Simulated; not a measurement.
# SiC (P6_3mc): band gap by G0W0 on PBE

Aim: the quasiparticle gap of SiC (P6_3mc), starting from PBE.

Main program and level: unnamed code; PBE, then G0W0 on it, plane waves, PAW.

**Experimental background.**

- Gap 3.33 eV: band gap at cryogenic temperature; bulk crystal (literature value) (quoted in “Silicon carbide diodes for neutron detection”, 2020, arxiv:2009.14696).

This is a report of a sequence of runs, with most program output left out.

## Step 1: The structure

Symmetry: P6_3mc, No. 186, hexagonal system. Conventional cell: a = 3.074 Å, b = 3.074 Å, c = 5.045 Å, α = 90.00°, β = 90.00°, γ = 120.00°. Nearest to Si lie 4 C at 1.88 to 1.90 Å. Nearest to C lie 4 Si at 1.88 to 1.90 Å. Farther neighbours are not listed.

The cell and positions are those that the Materials Project relaxed with its own functionals (PBE, PBE+U or r2SCAN), kept fixed.

## Step 2: Bands along the symmetry lines

Levels along a band path, at the cheap level, show where the edges lie and whether the meshes to come will hold them.

This step: DFT, PBE, plane waves, PAW; PAW set soft_1.

The input, input.yaml:

```yaml
crystal:
  lattice:
    - [3.0735139282, 0.0, 0.0]
    - [-1.5367569641, 2.6617411407, 0.0]
    - [0.0, 0.0, 5.04524771]
  atoms:
    - { symbol: Si, position: [0.33333333, 0.66666667, 0.4996024] }
    - { symbol: Si, position: [0.66666667, 0.33333333, 0.9996024] }
    - { symbol: C, position: [0.33333333, 0.66666667, 0.8753976] }
    - { symbol: C, position: [0.66666667, 0.33333333, 0.3753976] }
kpoints:
  mp_grid: { grid: [12, 12, 6] }
  band_path:
    path:
      - [[0.0, 0.0, 0.0], [0.5, 0.0, 0.0], [0.33333333, 0.33333333, 0.0], [0.0, 0.0, 0.0], [0.0, 0.0, 0.5], [0.5, 0.0, 0.5], [0.33333333, 0.33333333, 0.5], [0.0, 0.0, 0.5]]
      - [[0.5, 0.0, 0.5], [0.5, 0.0, 0.0]]
      - [[0.33333333, 0.33333333, 0.5], [0.33333333, 0.33333333, 0.0]]
    npoints: 10
hamiltonian:
  xc: pbe
  pseudopotentials: { kind: paw, paw: { folder: soft_1 } }
scf:
  occupations: { method: fermi_dirac, width: 0.02 }
  n_extra_bands: 5
output:
  eigenvalues: true
  write_density: true
  write_potential: true
  elf: true
  volumetric_format: npy
```

Started as:

```sh
> dft run input.yaml --threads 3 --pin off --max-ram 92160MiB --backend cuda --events-out ev --progress --plain --runs-dir out --devices 1 --max-vram 13GiB
```

The job ended after 4.9 s (1 × NVIDIA H100 80GB HBM3 (shared by 6 runs) with 3 threads of AMD EPYC 7R13 (Zen 3), shared host; peak memory 0.88 GiB).

This step gave:

| Property | Result |
| --- | --- |
| filled bands | 8 |
| gap | 2.274 eV |
| valence top at | Γ |
| conduction bottom at | K |
| least direct gap | 3.984 eV |

The gap is indirect, with the least direct gap 1.71 eV higher.

Electronic bands along the path, in eV, zero at the top of the highest nominally filled band; v1 is the highest filled band, c1 the lowest empty one:

```
    point     v4     v3     v2     v1    c1    c2    c3    c4
        Γ  -1.32  -0.11   0.00   0.00  4.82  6.21  6.68  6.68
  halfway  -2.96  -2.53  -1.02  -0.61  4.06  5.85  7.25  7.66
        M  -5.44  -3.33  -3.29  -1.20  2.79  4.23  6.89  7.14
  halfway  -5.40  -4.67  -3.37  -2.55  3.20  5.16  7.68  8.50
        K  -6.27  -4.05  -4.05  -3.84  2.27  8.17  8.86  8.86
  halfway  -4.15  -2.82  -1.45  -1.25  5.07  5.82  7.01  7.22
        Γ  -1.32  -0.11   0.00   0.00  4.82  6.21  6.68  6.68
  halfway  -1.15  -1.15  -0.22  -0.22  5.10  6.80  6.80  7.03
        A  -0.71  -0.71  -0.71  -0.71  5.91  5.91  7.36  7.36
  halfway  -2.96  -2.96  -1.72  -1.72  4.50  4.50  7.37  7.37
        L  -2.45  -2.45  -2.34  -2.34  3.29  3.29  5.27  5.27
  halfway  -4.25  -4.25  -1.92  -1.92  4.28  4.28  6.36  6.36
        H  -5.65  -5.65  -1.74  -1.74  5.08  5.08  6.02  6.02
  halfway  -3.02  -3.02  -2.49  -2.49  5.17  5.17  7.55  7.55
        A  -0.71  -0.71  -0.71  -0.71  5.91  5.91  7.36  7.36
jump to L  -2.45  -2.45  -2.34  -2.34  3.29  3.29  5.27  5.27
  halfway  -4.15  -3.09  -2.34  -1.63  3.11  3.27  6.64  7.04
        M  -5.44  -3.33  -3.29  -1.20  2.79  4.23  6.89  7.14
jump to H  -5.65  -5.65  -1.74  -1.74  5.08  5.08  6.02  6.02
  halfway  -6.47  -4.52  -2.82  -2.82  3.50  6.58  6.58  7.84
        K  -6.27  -4.05  -4.05  -3.84  2.27  8.17  8.86  8.86
```

ELF in the ac plane at fractional y = 0.333, with atoms of Si and C within 0.2 Å of it. It is the smooth field of the valence electrons, not physical close to the nuclei.

Ten even steps from '_' (0.02) to '@' (0.93):
```
%%%%######%%%%##++------::==**%%
%%%%######%%%%##++--::..::==##%%
%%########%%%%##**--::..::++##%%
####******####**++==::::--++**##
************++++==--::::::==++++
==++++++++++==--::::......::--==
--==++++====--::..________....::
::--======--::..____________....
::--------::......__________....
::::----::::::::::::::::::::::::
==--::::----==++++++++++++++++==
**==--::--++########****########
##++----++##%%%%%%########%%%%%%
%%**==--++%%@@@@%%##++++**%%@@@@
%%**====**%%@@@@%%++....==##@@@@
%%**==--++##%%%%##--____..**%%%%
##++----==**%%%%##--____::**%%%%
**==::::--++######**====++######
==::....::==**##%%%%%%%%%%%%##**
--..____..::++##%%@@@@@@@@@@##**
::..______::==**%%@@@@@@@@@@##++
::..____....--++##@@@@@@@@%%**==
::........::--==++**####**++==--
==--------====------------::--==
****++++++**++==::::----::::--++
####****######**--::====::--++##
```
Columns run along a (3.1 Å), rows up along c (5.0 Å). Atoms in or near the plane, at fractional coordinates: Si at (0.67, 0.00), C at (0.67, 0.38).

Valence density in the ac plane at fractional y = 0.333, with atoms of Si and C within 0.2 Å of it. It is the smooth field of the valence electrons, not physical close to the nuclei.

Ten even steps from '_' (0.1 e/Å³) to '@' (1.8 e/Å³):
```
::::::::::::::::..________..::::
::::::::::::::::....______..::::
::::::::::::::::....____....::::
::::::::::::....................
..................__________....
............____________________
______..________________________
________________________________
________________________________
________________________________
____________....................
....____........::::::::::::::..
::..........::----==++++++==--::
::........::--==**##%%%%##**==--
::........::--++##@@@@@@@@%%**==
::........::--++%%@@@@%%@@%%**--
::..____....::==##@@@@@@@@%%++--
..________..::--**%%@@@@@@**==::
..__________..::==**%%%%##++--..
____________..::--==****++--::..
______________..::--======::....
______________..::::------::..__
______________....::::::::......
____________....................
..................__________....
::..........::....________....::
```
Columns run along a (3.1 Å), rows up along c (5.0 Å). Atoms in or near the plane, at fractional coordinates: Si at (0.67, 0.00), C at (0.67, 0.38).

## Step 3: The quasiparticle correction

G0W0 replaces the xc potential by the self-energy, built once from these orbitals. Only a window of levels is corrected, while the sums run over the empty bands that the input names. This step takes PAW set soft_1 files.

This step: G0W0 on PBE, plane waves, PAW; PAW set soft_1.

input.yaml, the sections that differ from step 2:

```yaml
kpoints:
  mp_grid: { grid: [6, 6, 4] }
scf:
  occupations: { method: fixed }
gw:
  n_empty_bands: 265
  ecut_chi: 200.0
  qp_bands: [v2, c2]
  qp_kpoints: band_edges
  screening: { model: contour_deformation }
# crystal, hamiltonian: as in step 2
# output: removed
```

The job ended after 13 s (1 × NVIDIA H100 80GB HBM3 (shared by 6 runs) with 3 threads; peak memory 1.3 GiB).

This step gave:

| Quantity | Value |
| --- | --- |
| bands summed | 273 |
| RPA ε∞ on this mesh (eigenvalues) | 6.814, 6.932, 6.932 |
| plane waves in the screening matrix | 263 |
| q-points in the mesh | 144 |
| G0W0 gap on the mesh | 3.152 eV |
| k of the valence top | 0, 0, 0 |
| k of the conduction bottom | 0.3333, 0.3333, 0 |
| starting gap on the mesh | 2.271 eV |
| Z at the valence top | 0.7889 |
| Z at the conduction bottom | 0.8216 |
| least direct G0W0 gap on the computed points | 5.039 eV |

The gap on the mesh goes from 2.27 eV to 3.15 eV, a correction of +0.88 eV. Between the two edge states, bare exchange in place of the xc potential would open the gap by 6.90 eV, and correlation takes back 6.02 eV.

Limits: finite bands, cutoff and mesh. v1 is the top filled band, c1 the lowest empty one. Levels before and after the correction, in eV, zero at the valence-band top of each column:

```
           conduction bottom  valence top
Kohn-Sham               2.27         0.00
     G0W0               3.15         0.00
```

```
                        level  occupation  energy (eV)
Kohn-Sham             Γ v2-v1           2        0.000
Kohn-Sham                Γ c1           0        4.815
Kohn-Sham                Γ c2           0        6.204
Kohn-Sham  (0.333 0.333 0) v2           2       -4.052
Kohn-Sham  (0.333 0.333 0) v1           2       -3.840
Kohn-Sham  (0.333 0.333 0) c1           0        2.271
Kohn-Sham  (0.333 0.333 0) c2           0        8.173
     G0W0             Γ v2-v1           2        0.000
     G0W0                Γ c1           0        5.946
     G0W0                Γ c2           0        7.304
     G0W0  (0.333 0.333 0) v2           2       -4.249
     G0W0  (0.333 0.333 0) v1           2       -4.059
     G0W0  (0.333 0.333 0) c1           0        3.152
     G0W0  (0.333 0.333 0) c2           0        9.284
```

Mean over the mesh in bins of 0.25 1/Å. Table of static inverse dielectric function, diagonal by length of q+G:

length of q+G (Å⁻¹), static inverse dielectric function, diagonal and a bar from the least value:
```
     0.31      0.169 
     0.48      0.196 #
     1.02      0.306 #####
     1.24      0.362 #######
     1.50      0.423 #########
     2.02      0.544 ##############
     2.24      0.593 ################
     2.50      0.646 #################
     3.01      0.735 #####################
     3.25      0.769 ######################
     3.50      0.802 #######################
     4.00      0.855 #########################
     4.24      0.877 ##########################
     4.49      0.897 ###########################
     5.00      0.931 ############################
     5.25      0.943 ############################
     5.50      0.953 #############################
     6.00      0.969 #############################
     6.25      0.975 #############################
     6.51      0.980 ##############################
     6.99      0.987 ##############################
     7.18      0.989 ##############################
```

How the two edges are built up, in eV (the quasiparticle level is the starting level plus Σx plus Σc less Vxc):

```
 run               edge  start      Σx     Σc     Vxc     Z     QP
G0W0        valence top   9.67  -18.36   1.84  -15.81  0.79   8.95
G0W0  conduction bottom  11.94   -6.23  -4.18  -10.58  0.82  12.10
```

## Step 4: Outcome

- PBE gap: 2.27 eV, indirect
- G0W0 gap on the mesh: 3.15 eV, from k = Γ to k = (0.333, 0.333, 0.000)
- GW settings: 6×6×4 mesh, 265 empty bands, screening to 200 eV, PAW set soft_1 files
- known limits: not at the basis limit

The correction moves the gap on the mesh from 2.27 eV to 3.15 eV (+0.88 eV): the valence edge shifts by −0.72 eV and the conduction edge by +0.17 eV on the run's own scale. Z is 0.79 and 0.82 at the edges, as usual for well-defined quasiparticles. The GW step took 13 s, about 2.7 times the 4.9 s of the PBE step. The run is at finite bands, cutoff and mesh; with a second rung (131 bands and 120 eV gave 2.99 eV, 273 bands and 200 eV 3.15 eV), a line in one over the bands estimates the limit at 3.30 eV on this mesh. Against experiment, by G0W0@PBE: the gap of 3.15 eV lies −0.18 eV from the measured 3.33 eV (kind not stated, quoted 2020). The step to the limit would move the fundamental gap by +0.15 eV. The calculation has static nuclei and no excitons; a measured gap holds zero-point and thermal motion, which mostly lowers it.

[Paths, hosts, dates, memory and timing lines, banners, echoed tables and standing remarks are left out of the program output.]

[Logs are printed without paths, hosts, clocks, repeated set-up lines and the standing remarks that a program may print on its own settings, such as how far it seeks lower states.]

[Runs of the session that timed out or met a known fault of the program may be left out.]

[Cells called generated may have been cut or substituted from an entry of the Crystallography Open Database or the Materials Project.]

[Hosts, paths, dates, database ids (printed as entryN), source tags and the programs' standing remarks are cut or masked in the printed files.]
